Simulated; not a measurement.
# A hole started on a pair of F atoms pulled together in BaF2 (Pnma)

Aim: find out whether an added hole stays on a pair of F atoms pulled together in BaF2 (Pnma) by distorting the lattice there, how its energy compares with the band edge, and how the answer depends on the level of theory. The model is a cell of 48 host atoms.

Calculated with an electronic-structure code; plane-wave PAW DFT, PBE0 form with 0.38 exact exchange; relaxation of all atoms of a supercell at fixed charge in a uniform background; PAW set soft_1.

In doubt: the hybrid run may have settled on a false gap or state, so the values of those runs are not to be relied on.

## (1) The starting structure

The cell holds 48 atoms: 16 Ba and 32 F. Cell: a = 11.044 Å, b = 11.044 Å, c = 11.044 Å, α = 106.0°, β = 137.4°, γ = 89.3°. It derives from BaF2 (space group Pnma). Nearest the centre at fractional (0.059, 0.406, 0.347): F39 at 0.99 Å, F45 at 0.99 Å, Ba9 at 2.12 Å, Ba14 at 2.35 Å, F35 at 2.86 Å, F18 at 2.96 Å, Ba3 at 3.11 Å, F37 at 3.23 Å. The cell carries charge +1.

Screening for the image-charge correction: ε∞ = 2.63, ε0 = (13.21, 11.96, 11.35), computed on the host (DFPT, PBEsol).

The cell's shortest repeat is 8.0 Å.

The centre named in tables marks the trial (a pair of F atoms pulled together), and distances without another origin count from it. The distances above are those of the displaced start.

## (2) Relaxation with the hole, PBE0 (α = 0.38)

A share of exact exchange removes much of the self-interaction that would spread the carrier over the cell. Its share α is set to 1/ε∞ of the host. A carrier doesn't trap itself from the perfect lattice, where equivalent sites compete, so the atoms around the trial site start displaced and the spin starts there. The total moment is locked to that of one carrier.

qp1_M1_trap.hrelax/input.yaml reads:

```yaml
crystal:
  lattice:
    - [-6.64334305, 4.01343152, 7.8570939]
    - [6.64334305, -4.01343152, 7.8570939]
    - [6.64334305, 4.01343152, -7.8570939]
  atoms:
    - { symbol: Ba, position: [0.432269, 0.182164, 0.499895] }
    - { symbol: Ba, position: [0.432269, 0.682164, 0.999895] }
    - { symbol: Ba, position: [0.932269, 0.182164, 0.999895] }
    - { symbol: Ba, position: [0.932269, 0.682164, 0.499895] }
    - { symbol: Ba, position: [0.432269, 0.432375, 0.250105] }
    - { symbol: Ba, position: [0.432269, 0.932375, 0.750105] }
    - { symbol: Ba, position: [0.932269, 0.432375, 0.750105] }
    - { symbol: Ba, position: [0.932269, 0.932375, 0.250105] }
    - { symbol: Ba, position: [0.067731, 0.317836, 0.500105] }
    - { symbol: Ba, position: [0.067731, 0.817836, 0.000105] }
    - { symbol: Ba, position: [0.567731, 0.317836, 0.000105] }
    - { symbol: Ba, position: [0.567731, 0.817836, 0.500105] }
    - { symbol: Ba, position: [0.067731, 0.067625, 0.749895] }
    - { symbol: Ba, position: [0.067731, 0.567625, 0.249895] }
    - { symbol: Ba, position: [0.567731, 0.067625, 0.249895] }
    - { symbol: Ba, position: [0.567731, 0.567625, 0.749895] }
    - { symbol: F, position: [0.291471, 0.180408, 0.138937] }
    - { symbol: F, position: [0.291471, 0.680408, 0.638937] }
    - { symbol: F, position: [0.791471, 0.180408, 0.638937] }
    - { symbol: F, position: [0.791471, 0.680408, 0.138937] }
    - { symbol: F, position: [0.410127, 0.105769, 0.945642] }
    - { symbol: F, position: [0.410127, 0.605769, 0.445642] }
    - { symbol: F, position: [0.910127, 0.105769, 0.445642] }
    - { symbol: F, position: [0.910127, 0.605769, 0.945642] }
    - { symbol: F, position: [0.208529, 0.319592, 0.861063] }
    - { symbol: F, position: [0.208529, 0.819592, 0.361063] }
    - { symbol: F, position: [0.708529, 0.319592, 0.361063] }
    - { symbol: F, position: [0.708529, 0.819592, 0.861063] }
    - { symbol: F, position: [0.089873, 0.394231, 0.054358] }
    - { symbol: F, position: [0.089873, 0.894231, 0.554358] }
    - { symbol: F, position: [0.589873, 0.394231, 0.554358] }
    - { symbol: F, position: [0.589873, 0.894231, 0.054358] }
    - { symbol: F, position: [0.291471, 0.152534, 0.611063] }
    - { symbol: F, position: [0.291471, 0.652534, 0.111063] }
    - { symbol: F, position: [0.791471, 0.152534, 0.111063] }
    - { symbol: F, position: [0.791471, 0.652534, 0.611063] }
    - { symbol: F, position: [0.410127, 0.464485, 0.804358] }
    - { symbol: F, position: [0.410127, 0.964485, 0.304358] }
    - { symbol: F, position: [0.963952, 0.444308, 0.319805], spin: 0.5 }
    - { symbol: F, position: [0.910127, 0.964485, 0.804358] }
    - { symbol: F, position: [0.089873, 0.035515, 0.195642] }
    - { symbol: F, position: [0.089873, 0.535515, 0.695642] }
    - { symbol: F, position: [0.589873, 0.035515, 0.695642] }
    - { symbol: F, position: [0.589873, 0.535515, 0.195642] }
    - { symbol: F, position: [0.154704, 0.367643, 0.373489], spin: 0.5 }
    - { symbol: F, position: [0.208529, 0.847466, 0.888937] }
    - { symbol: F, position: [0.708529, 0.347466, 0.888937] }
    - { symbol: F, position: [0.708529, 0.847466, 0.388937] }
  host:
    repeats: [1, 1, 1]
    atoms:
      - { symbol: Ba, position: [0.432269, 0.182164, 0.499895] }
      - { symbol: Ba, position: [0.432269, 0.682164, 0.999895] }
      # ... 46 more atoms of the perfect host
total_charge: 1
basis:
  ecutwfc: 420
  xc_grid: 2
hamiltonian:
  xc: { preset: pbe0, exx: 0.38 }
  pseudopotentials: { kind: paw, paw: { folder: soft_1 } }
kpoints:
  mp_grid: { grid: [1, 1, 1] }
magnetization:
  spin_polarized: true
  initial_magnetization: 1
  spin_locking: { lock_magnetization: hard }
scf:
  occupations: { method: fixed }
  max_iter: 100
output:
  forces: true
  charged_corrections:
    epsilon: 2.63
    static_epsilon: [13.21, 11.96, 11.35]
    defect_position: [0.059328, 0.405975, 0.346647]
relax:
  f_tol: 0.03
  max_steps: 45
  random_displacement: { amplitude: 0.02, seed: 9063 }
checkpoint:
  write: "../qp1_M1_trap.hrelax.run"
  compress: false
  write_wavefunctions: true
  write_every: 100000
```

Command:

```console
dft run input.yaml --threads 8 --pin off --max-ram 17899MiB --backend cpu --events-out ev --progress --plain --runs-dir out
```

Numbers of over 12 decimals in the logs are rounded to 6 here.

The program printed:

```text
[... repeated set-up lines and file paths are left out, and long positions are rounded to six places ...]
Engine: dft, aarch64-unknown-linux-gnu
Pseudopotentials: kind: paw
Pseudopotential: Ba, paw, valence charge 10, recommended cutoff 420 eV (normal), soft_1/Ba.paw
Pseudopotential: F, paw, valence charge 7, recommended cutoff 420 eV (normal), soft_1/F.paw
Functional definition: unnamed
  parameter a_1 = 0.38
  exchange = (1 - a_1)*pbe_x + a_1*exact_x
  correlation = pbe_c
davidson cushion auto → on  (no smearing: the cushion is to keep the highest requested band from converging to the state above it; pin scf.eigensolver.cushion to override)
Crystal: 48 atoms, lattice volume = 837.962 Å³
Basis set: ecut = 420 eV, 16417 PW (Γ), exchange–correlation on 150×150×150 points (8 copies of the dense FFT grid, shifted against one another)
Bands: 240, of which v1, the nominal top of the filled ones, is band 192 counted from 1 (191 counted from 0)
Symmetry: 1 space group operations
k-points: 1
Non-local potential: Ba, projectors of the file, l = 0: 3, l = 1: 2, l = 2: 2, l = 3: 2
Non-local potential: F, projectors of the file, l = 0: 2, l = 1: 2, l = 2: 1
PAW form: soft (Blöchl's): semilocal exchange-correlation on the pseudo side does not see the compensation charge
PAW frozen core: Ba, regenerated for the run's functional, and the local potential with it (the file was generated under x = pbe(κ = 0.804, μ = 0.219515), c = pbe(β = 0.066725))
PAW frozen core: F, regenerated for the run's functional, and the local potential with it (the file was generated under x = pbe(κ = 0.804, μ = 0.219515), c = pbe(β = 0.066725))
PAW one-centre angular grid: Ba, 194 points (default); XC on 64 Gauss nodes
PAW one-centre angular grid: F, 110 points (default); XC on 64 Gauss nodes
Initial density: superposition of atomic densities (chi_scale 0.1, normalization cell, long waves kept (reshape's long-wave potential 0.07 eV rms))
Starting moments: Σ|m| = 1 μB on 2 of 48 sites
Initial wavefunctions: pseudopotential atomic-orbital guess
Functional: x = pbe(κ = 0.804, μ = 0.219515), c = pbe(β = 0.066725), warm-up for x = 0.62 pbe(κ = 0.804, μ = 0.219515) + 0.38 exact, c = pbe(β = 0.066725)
iter 1 solved again at ethr=4.49e-2 eV; its pass at ethr=1.00e-1 eV (dr2=1.72e2 eV) is discarded
SCF iter   1: F=—  HF=-121207.487884 eV  |F-HF|=—  |Δ(HF+E_count)|=         —  Δρ=7.60e-2 (↑7.48e-2 ↓7.60e-2)  dr2=1.74e2  dr2_m=3.37e-1  M=1.000 μB ∫|m|=1.123 μB  β_m=0.30  ethr=4.49e-2  ⟨swp⟩=3.0  Hψ=2870  notcnv=0
preconditioner: auto → none  [insulator: Δε(μ)=1.355 eV  Ē_g=13.629 eV  n_scr=182 (ndim 8)  ℏωp=24.0 eV  f_vac=0.000]
iter 2 solved again at ethr=3.90e-3 eV; its pass at ethr=4.49e-2 eV (dr2=1.50e1 eV) is discarded
SCF iter   2: F=—  HF=-121163.692439 eV  |F-HF|=—  |Δ(HF+E_count)|=    4.38e1  Δρ=2.69e-2 (↑1.74e-2 ↓2.69e-2)  dr2=1.47e1  dr2_m=7.20e-1  M=1.000 μB ∫|m|=1.145 μB  β_m=0.29  ethr=3.90e-3  ⟨swp⟩=5.0  Hψ=2558  notcnv=0
SCF iter   3: F=—  HF=-121162.443490 eV  |F-HF|=—  |Δ(HF+E_count)|=    1.25e0  Δρ=1.93e-2 (↑1.09e-2 ↓1.93e-2)  dr2=7.94e0  dr2_m=3.79e-1  M=1.000 μB ∫|m|=1.100 μB  β_m=0.31  ethr=3.85e-3  ⟨swp⟩=5.0  Hψ=1184  notcnv=0
SCF iter   4: F=—  HF=-121161.807576 eV  |F-HF|=—  |Δ(HF+E_count)|=   6.36e-1  Δρ=1.86e-2 (↑5.75e-3 ↓1.86e-2)  dr2=4.84e0  dr2_m=5.03e-1  M=1.000 μB ∫|m|=1.136 μB  β_m=0.29  ethr=2.07e-3  ⟨swp⟩=3.0  Hψ=1160  notcnv=0
SCF iter   5: F=—  HF=-121161.755670 eV  |F-HF|=—  |Δ(HF+E_count)|=   5.19e-2  Δρ=1.27e-2 (↑3.63e-3 ↓1.27e-2)  dr2=1.88e0  dr2_m=2.63e-1  M=1.000 μB ∫|m|=1.102 μB  β_m=0.27  ethr=1.26e-3  ⟨swp⟩=4.5  Hψ=1130  notcnv=0  defer=2
SCF iter   6: F=—  HF=-121161.730610 eV  |F-HF|=—  |Δ(HF+E_count)|=   2.51e-2  Δρ=1.36e-2 (↑1.94e-3 ↓1.36e-2)  dr2=2.01e0  dr2_m=3.44e-1  M=1.000 μB ∫|m|=1.119 μB  β_m=0.44  ethr=4.90e-4  ⟨swp⟩=3.0  Hψ=1059  notcnv=0
SCF iter   7: F=—  HF=-121161.819283 eV  |F-HF|=—  |Δ(HF+E_count)|=   8.87e-2  Δρ=1.05e-2 (↑1.96e-3 ↓1.05e-2)  dr2=1.11e0  dr2_m=2.06e-1  M=1.000 μB ∫|m|=1.103 μB  β_m=0.38  ethr=4.90e-4  ⟨swp⟩=3.0  Hψ=1072  notcnv=0
SCF iter   8: F=—  HF=-121161.825260 eV  |F-HF|=—  |Δ(HF+E_count)|=   5.98e-3  Δρ=1.07e-2 (↑8.30e-4 ↓1.07e-2)  dr2=1.15e0  dr2_m=2.23e-1  M=1.000 μB ∫|m|=1.108 μB  β_m=0.40  ethr=2.89e-4  ⟨swp⟩=3.0  Hψ=1058  notcnv=0  defer=2
SCF iter   9: F=—  HF=-121161.814976 eV  |F-HF|=—  |Δ(HF+E_count)|=   1.03e-2  Δρ=8.51e-3 (↑5.37e-4 ↓8.51e-3)  dr2=7.35e-1  dr2_m=1.39e-1  M=1.000 μB ∫|m|=1.104 μB  β_m=0.34  ethr=2.89e-4  ⟨swp⟩=2.0  Hψ=1056  notcnv=0
SCF iter  10: F=—  HF=-121161.795712 eV  |F-HF|=—  |Δ(HF+E_count)|=   1.93e-2  Δρ=4.79e-3 (↑2.42e-4 ↓4.79e-3)  dr2=2.30e-1  dr2_m=4.26e-2  M=1.000 μB ∫|m|=1.091 μB  β_m=0.38  ethr=1.92e-4  ⟨swp⟩=2.0  Hψ=1056  notcnv=0
SCF iter  11: F=—  HF=-121161.802306 eV  |F-HF|=—  |Δ(HF+E_count)|=   6.59e-3  Δρ=8.94e-3 (↑3.19e-4 ↓8.94e-3)  dr2=7.87e-1  dr2_m=1.54e-1  M=1.000 μB ∫|m|=1.105 μB  β_m=0.38  ethr=6.01e-5  ⟨swp⟩=3.0  Hψ=1060  notcnv=0  recentre
SCF iter  12: F=—  HF=-121161.788520 eV  |F-HF|=—  |Δ(HF+E_count)|=   1.38e-2  Δρ=2.69e-3 (↑2.49e-4 ↓2.69e-3)  dr2=6.72e-2  dr2_m=1.39e-2  M=1.000 μB ∫|m|=1.088 μB  β_m=0.41  ethr=6.01e-5  ⟨swp⟩=2.0  Hψ=1056  notcnv=0
SCF iter  13: F=—  HF=-121161.793661 eV  |F-HF|=—  |Δ(HF+E_count)|=   5.14e-3  Δρ=1.10e-2 (↑3.89e-4 ↓1.10e-2)  dr2=1.20e0  dr2_m=2.31e-1  M=1.000 μB ∫|m|=1.109 μB  β_m=0.25  ethr=1.76e-5  ⟨swp⟩=5.0  Hψ=1131  notcnv=0  defer=5  recentre
SCF iter  14: F=—  HF=-121161.783940 eV  |F-HF|=—  |Δ(HF+E_count)|=   9.72e-3  Δρ=2.37e-3 (↑1.94e-4 ↓2.37e-3)  dr2=5.19e-2  dr2_m=1.09e-2  M=1.000 μB ∫|m|=1.088 μB  β_m=0.23  ethr=1.76e-5  ⟨swp⟩=3.0  Hψ=1061  notcnv=0
SCF iter  15: F=—  HF=-121161.783392 eV  |F-HF|=—  |Δ(HF+E_count)|=   5.48e-4  Δρ=2.08e-3 (↑9.85e-5 ↓2.08e-3)  dr2=4.02e-2  dr2_m=8.37e-3  M=1.000 μB ∫|m|=1.086 μB  β_m=0.21  ethr=1.35e-5  ⟨swp⟩=2.0  Hψ=1056  notcnv=0
SCF iter  16: F=—  HF=-121161.783718 eV  |F-HF|=—  |Δ(HF+E_count)|=   3.25e-4  Δρ=2.67e-3 (↑9.89e-5 ↓2.67e-3)  dr2=7.00e-2  dr2_m=1.37e-2  M=1.000 μB ∫|m|=1.089 μB  β_m=0.16  ethr=1.05e-5  ⟨swp⟩=2.0  Hψ=1056  notcnv=0
SCF iter  17: F=—  HF=-121161.783216 eV  |F-HF|=—  |Δ(HF+E_count)|=   5.02e-4  Δρ=3.60e-4 (↑6.01e-5 ↓3.60e-4)  dr2=5.41e-4  dr2_m=2.84e-4  M=1.000 μB ∫|m|=1.087 μB  β_m=0.19  ethr=1.05e-5  ⟨swp⟩=2.0  Hψ=1056  notcnv=0
SCF iter  18: F=—  HF=-121161.784409 eV  |F-HF|=—  |Δ(HF+E_count)|=   1.19e-3  Δρ=8.80e-4 (↑3.85e-5 ↓8.80e-4)  dr2=7.48e-3  dr2_m=1.49e-3  M=1.000 μB ∫|m|=1.088 μB  β_m=0.19  ethr=1.41e-7  ⟨swp⟩=6.0  Hψ=1312  notcnv=0  defer=47
[...]
relax step   2: F+E_penalty+E_count = -121254.16149188 eV  Δ(F+E_penalty+E_count) = -1.123e0 eV  max|allowed force component| = 7.572e-1 eV/Å  Δτ_max = 0.1949 Å  (15 SCF iters, dr2 threshold 1.00e-4 eV, accepted)
relax step   3: F+E_penalty+E_count = -121254.40932960 eV  Δ(F+E_penalty+E_count) = -2.478e-1 eV  max|allowed force component| = 5.575e-1 eV/Å  Δτ_max = 0.1734 Å  (17 SCF iters, dr2 threshold 3.58e-5 eV, accepted)
relax step   4: F+E_penalty+E_count = -121254.45964288 eV  Δ(F+E_penalty+E_count) = -5.031e-2 eV  max|allowed force component| = 1.670e-1 eV/Å  Δτ_max = 0.0332 Å  (12 SCF iters, dr2 threshold 1.94e-5 eV, accepted)
relax step   5: F+E_penalty+E_count = -121254.46695316 eV  Δ(F+E_penalty+E_count) = -7.310e-3 eV  max|allowed force component| = 1.080e-1 eV/Å  Δτ_max = 0.0530 Å  (19 SCF iters, dr2 threshold 2.50e-6 eV, accepted)
relax step   6: F+E_penalty+E_count = -121254.47463449 eV  Δ(F+E_penalty+E_count) = -7.681e-3 eV  max|allowed force component| = 2.903e-2 eV/Å  Δτ_max = 0.0360 Å  (17 SCF iters, dr2 threshold 1.05e-6 eV, accepted)
iter 1 solved again at ethr=2.99e-12 eV; its pass at ethr=1.00e-1 eV (dr2=1.15e-8 eV) is discarded
SCF iter   1: F=—  HF=-121254.474635 eV  |F-HF|=—  |Δ(HF+E_count)|=         —  Δρ=1.12e-6 (↑5.44e-7 ↓1.12e-6)  dr2=1.53e-8  dr2_m=1.87e-9  M=1.000 μB ∫|m|=1.145 μB  β_m=0.30  ethr=4.13e-12 (applied; sched 2.99e-12)  ⟨swp⟩=15.0  Hψ=2135  notcnv=0
SCF iter   2: F=-121254.474634 eV  HF=-121254.474634 eV  |F-HF|=3.25e-9  |Δ(HF+E_count)|=   4.34e-9  Δρ=7.27e-7 (↑3.97e-7 ↓7.27e-7)  dr2=4.16e-9  dr2_m=1.17e-9  M=1.000 μB ∫|m|=1.145 μB  ethr=3.41e-12 (applied; sched 2.99e-12)  ⟨swp⟩=7.5  Hψ=1243  notcnv=0  defer=14
SCF 20 converged in 2 iterations: F = -121254.474634 eV  dr2 = 4.16e-9
hybrid outer 1: dexx = +1.293e-9 eV, tail = 1.13e-8 eV
SCF iter   1: F=—  HF=-121254.474634 eV  |F-HF|=—  |Δ(HF+E_count)|=         —  Δρ=7.20e-7 (↑4.26e-7 ↓7.20e-7)  dr2=3.65e-9  dr2_m=1.27e-9  M=1.000 μB ∫|m|=1.145 μB  β_m=0.30  ethr=1.48e-11  ⟨swp⟩=13.0  Hψ=1182  notcnv=0
SCF iter   2: F=-121254.474634 eV  HF=-121254.474634 eV  |F-HF|=7.86e-10  |Δ(HF+E_count)|=   1.09e-9  Δρ=3.63e-7 (↑3.24e-7 ↓3.63e-7)  dr2=1.14e-9  dr2_m=3.99e-10  M=1.000 μB ∫|m|=1.145 μB  ethr=3.24e-12 (applied; sched 1.00e-12)  ⟨swp⟩=14.0  Hψ=1217  notcnv=0
SCF 21 converged in 2 iterations: F = -121254.474634 eV  dr2 = 1.14e-9
  Residual-converged pass: ⟨swp⟩=2.0  Hψ=897  notcnv=0  max |occ|·‖R‖ = 4.7e-7 eV (tolerance 9.1e-7 eV)  dr2=1.12e-9  dr2_m=4.00e-10  dr2_onsite=1.26e-10  max |Δocc| = 0.0e0
hybrid outer 2: dexx = +2.347e-10 eV, tail = 3.32e-9 eV, Δε = 2.16e-5 eV (about 4.30e-5 eV left of the loop's levels), ΔF = 3.03e-5 eV/Å (tail 2.34e-3)
this state was not tested for a lower state beside it, because the functional holds exact exchange (a hybrid, or Hartree-Fock), whose exchange loop this test does not read (fock_operator); [...]
relax step   7: F+E_penalty+E_count = -121254.47463450 eV  Δ(F+E_penalty+E_count) = -2.008e-9 eV  max|allowed force component| = 2.935e-2 eV/Å  Δτ_max = 0.0000 Å  (4 SCF iters, accepted)
hybrid SCF converged: 2 outer / 4 inner (+0 warm-up), last move |dexx| = 2.35e-10 eV, tail = 3.32e-9 eV
Magnetization: 1.0000 μB (192.0000 up, 191.0000 down)
Absolute magnetization: 1.1483 μB (∫|ρ↑−ρ↓|, with the PAW one-centre terms)
Spin contamination: 0.0089 ħ² per cell (⟨S²⟩ above its minimum at these occupations)
Per-site moments (μB) at R_I (Å): [(0.000319459, 1.043442), (-4.437059833558816e-7, 1.061727), (-0.000116638, 1.046253), [... 45 left out ...]
Free energy (F): -121254.474634 eV
Harris-Foulkes:  -121254.474634 eV  (|F-HF|=7.86e-10)
Internal energy: -121254.474634 eV  (E = F + TS)
E sigma→0 (E₀):  -121254.474634 eV
Fermi energy:    1.704998 (↑ 1.703624, ↓ 1.704998) eV
--- Per-component energies (eV) ---
  E_band       = -2469.840328
  E_kinetic    = 8984.467496
  E_local      = -22802.966324  (includes V_loc(G=0)·N_el)
  E_nonlocal   = 4203.730172
  E_hartree    = 8418.245453
  E_xc         = -3689.995522
  E_vxc        = -3433.790057  (∫ρ·V_xc dr)
  E_exx        = -2007.922947  (= α·E_x^exact, valence–valence)
  E_paw        = -89751.944749  (= ΣΔE_a)
  E_vpaw       = -2241.948779  (= ΣTr[D̂ρ^β])
  E_aug_tail   = 0.022161  (compensation charges beyond the density's cutoff)
  E_ewald      = -24602.981941
  E_core_change = -5.128430  (= ΣΔE_core)
  E_smearing   = -0.000000  (= −TS)
  E_closure    = -0.000002  (closes the sum)
  E_deformation_potential = 16.848114  (in the stress; not in F)
  Σ components = -121254.474634   (vs F -121254.474634, Δ=1.46e-11)
--- Forces (eV/Å), atoms counted from 1 ---
  atom   1  Ba     0.02532429     0.00424998     0.00370250
  atom   2  Ba    -0.02081608    -0.00324022     0.00559392
  atom   3  Ba     0.02817626     0.00641218     0.00498126
  [... 5 atoms left out ...]
  atom   9  Ba    -0.00475336    -0.00388278     0.02171057
  [... 4 atoms left out ...]
  atom  14  Ba    -0.00929631    -0.00046566    -0.01686373
  [... 3 atoms left out ...]
  atom  18  F      0.01181480     0.00412341     0.00004124
  [... 10 atoms left out ...]
  atom  29  F     -0.01263158    -0.00069333     0.00824750
  [... 5 atoms left out ...]
  atom  35  F     -0.01225500     0.00229001    -0.01115057
  [... 1 atom left out ...]
  atom  37  F      0.00951979    -0.00430328    -0.00132251
  [... 1 atom left out ...]
  atom  39  F      0.02934544    -0.01750732    -0.02798274
  [... 5 atoms left out ...]
  atom  45  F     -0.02690340     0.02399835     0.01388566
  [... 1 atom left out ...]
  atom  47  F     -0.00767302    -0.00026641     0.00157327
  [... 1 atom left out ...]
  max |Σ_I F_I| component: 9.21e-5 eV/Å
--- Charged-cell corrections in eV (Makov–Payne, q = +1.000 e, ε = [13.210, 11.960, 11.350]) ---
  F (periodic)     = -121254.474634  (uncorrected; the corrections below are reported, never added to it)
  E_corr1          = +0.176088  (monopole, q²α_M/2ε̄L, of the cell on which ε is isotropic)
  F Makov-Payne    = -121254.298546  (F + E_corr1; no measured alignment; for a localised charge, not one spread in a band: unchecked)
  no potential alignment in this run, which stands beside a crystal: run the host's input off dft write-host-input, and read the two finished runs by dft place-levels (neither reads a slab, a wire or a sheet, whose cell leaves a vacuum)
--- Band table (eV) ---
  k-point 0 ↑: bands = ["-23.9842", "-23.0397", "-22.8304", "-22.7564", [... 210 left out ...] "15.0404", "15.1393", "15.2108", "15.2205"]
  k-point 0 ↓: bands = ["-23.1479", "-22.8418", "-22.7808", "-22.7365", [... 210 left out ...] "15.0498", "15.1452", "15.2172", "15.2237"]
  guard bands above this table: 22 of the run's 240 bands. The solve was not asked for them (output.publish_guard_bands: true or output.eigenvalues: true publishes all)
--- Relaxed structure (7 steps of the walk, 7 accepted, 0 SCFs on fresh bases) ---
  F+E_penalty+E_count = -121254.47463450 eV   max|allowed force component| = 2.935e-2 eV/Å
  atoms:
    - { symbol: Ba, position: [0.440252, 0.175420, 0.500790] }
    - { symbol: Ba, position: [0.435101, 0.677880, 1.004469] }
    - { symbol: Ba, position: [0.926088, 0.181801, 0.990938] }
    [... 5 atoms left out ...]
    - { symbol: Ba, position: [0.064762, 0.307995, 0.522843] }
    [... 4 atoms left out ...]
    - { symbol: Ba, position: [0.074532, 0.585481, 0.245491] }
    [... 3 atoms left out ...]
    - { symbol: F, position: [0.283588, 0.681174, 0.629732] }
    [... 10 atoms left out ...]
    - { symbol: F, position: [0.092807, 0.396787, 0.059354] }
    [... 5 atoms left out ...]
    - { symbol: F, position: [0.794333, 0.150184, 0.117409] }
    [... 1 atom left out ...]
    - { symbol: F, position: [0.405860, 0.459073, 0.798235] }
    [... 1 atom left out ...]
    - { symbol: F, position: [0.948990, 0.443663, 0.308499] }
    [... 5 atoms left out ...]
    - { symbol: F, position: [0.141539, 0.380658, 0.364253] }
    [... 1 atom left out ...]
    - { symbol: F, position: [0.706601, 0.347056, 0.884345] }
    [... 1 atom left out ...]
```

Elapsed: 9.6 min, on 8 threads of Arm Neoverse V2, shared host; peak memory 2.6 GiB; 72 min of CPU time.

Step by step:

```csv
step,energy less that of the first step (eV),largest force component (eV/Å)
1,0.0000,4.6688
2,-1.1233,0.7572
3,-1.3711,0.5575
4,-1.4214,0.1670
5,-1.4287,0.1080
6,-1.4364,0.0290
7,-1.4364,0.0293
```

The atoms that moved most (Å, from the sites as typed, ahead of the random displacement, the mean shift of all atoms taken out):

```csv
atom,dx,dy,dz,length
Ba9,0.107,0.120,-0.277,0.321
Ba14,0.046,-0.061,0.230,0.243
F45,0.114,-0.141,0.074,0.196
F44,-0.145,0.105,0.040,0.183
F26,0.015,-0.032,0.145,0.150
F31,0.078,-0.094,-0.080,0.146
F23,-0.036,0.015,-0.138,0.144
Ba1,-0.090,0.064,0.005,0.111
```

The moves above count from the input, in which the atoms at the trial site were already displaced.

Neighbours of the ideal centre at the end:

```csv
atom,distance (Å)
F45,0.839
F39,1.079
Ba9,2.440
Ba14,2.591
F35,2.881
F18,2.947
Ba3,3.152
F37,3.196
```

Largest moments: 0.53 μB on F45, 0.45 μB on F39 and 0.00 μB on Ba9. The sizes of the moments in the atoms' spheres add to about 1.0 μB, shared by 2.0 atoms in effect, 99 % of it within 3.2 Å of the largest: the carrier is localised at or next to the trial site.

[end of part 1 of 2]

[Logs are printed without paths, hosts, clocks, repeated set-up lines and the standing remarks that a program may print on its own settings, such as how far it seeks lower states.]

[Hosts, paths, dates, database ids (printed as entryN), source tags and the programs' standing remarks are cut or masked in the printed files.]

[For some hosts the program warned that the k-mesh of the response run may be too coarse for force constants and the static dielectric constant; such warnings are not shown here.]
